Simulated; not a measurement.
Computed results, one entry a study.

```xyz
1
Lattice="0.000 1.815 1.815 1.815 0.000 1.815 1.815 1.815 0.000" Properties=species:S:1:pos:R:3 pbc="T T T" subject="Tc of Cu (Fm-3m) from its phonons" method="DFT PBE, scalar-relativistic, plane waves, PAW" program="unnamed code" settings_of_one_run="cutoff 420 eV, 18×18×18 k-mesh, Methfessel-Paxton occupations, smearing width 0.2 eV, 24×24×24 scattering mesh, 6×6×6 q-mesh" cost="7 runs, 14 min in all on 4 threads of Arm Neoverse V2, shared host (the runs of this entry)" notes="By the run’s own test λ is not converged in the fine mesh: it moves by 2 % between the two finest, and by up to 4 % in the other runs. The run’s transport test calls it not converged in the mesh. μ* is a typed number, phonons are harmonic, and spin fluctuations are left out; with λ this near or under μ*(1 + 0.62 λ), the formulas give Tc only to its order of magnitude, or none." meshes="q 6×6×6, k 18×18×18, scattering 24×24×24" coupling_constant_lambda="0.127" log_mean_phonon_energy_omega_log="17.9 meV"
Cu    0.000    0.000    0.000
```

[Logs are printed without paths, hosts, clocks, repeated set-up lines and the standing remarks that a program may print on its own settings, such as how far it seeks lower states.]

[Hosts, paths, dates, database ids (printed as entryN), source tags and the programs' standing remarks are cut or masked in the printed files.]
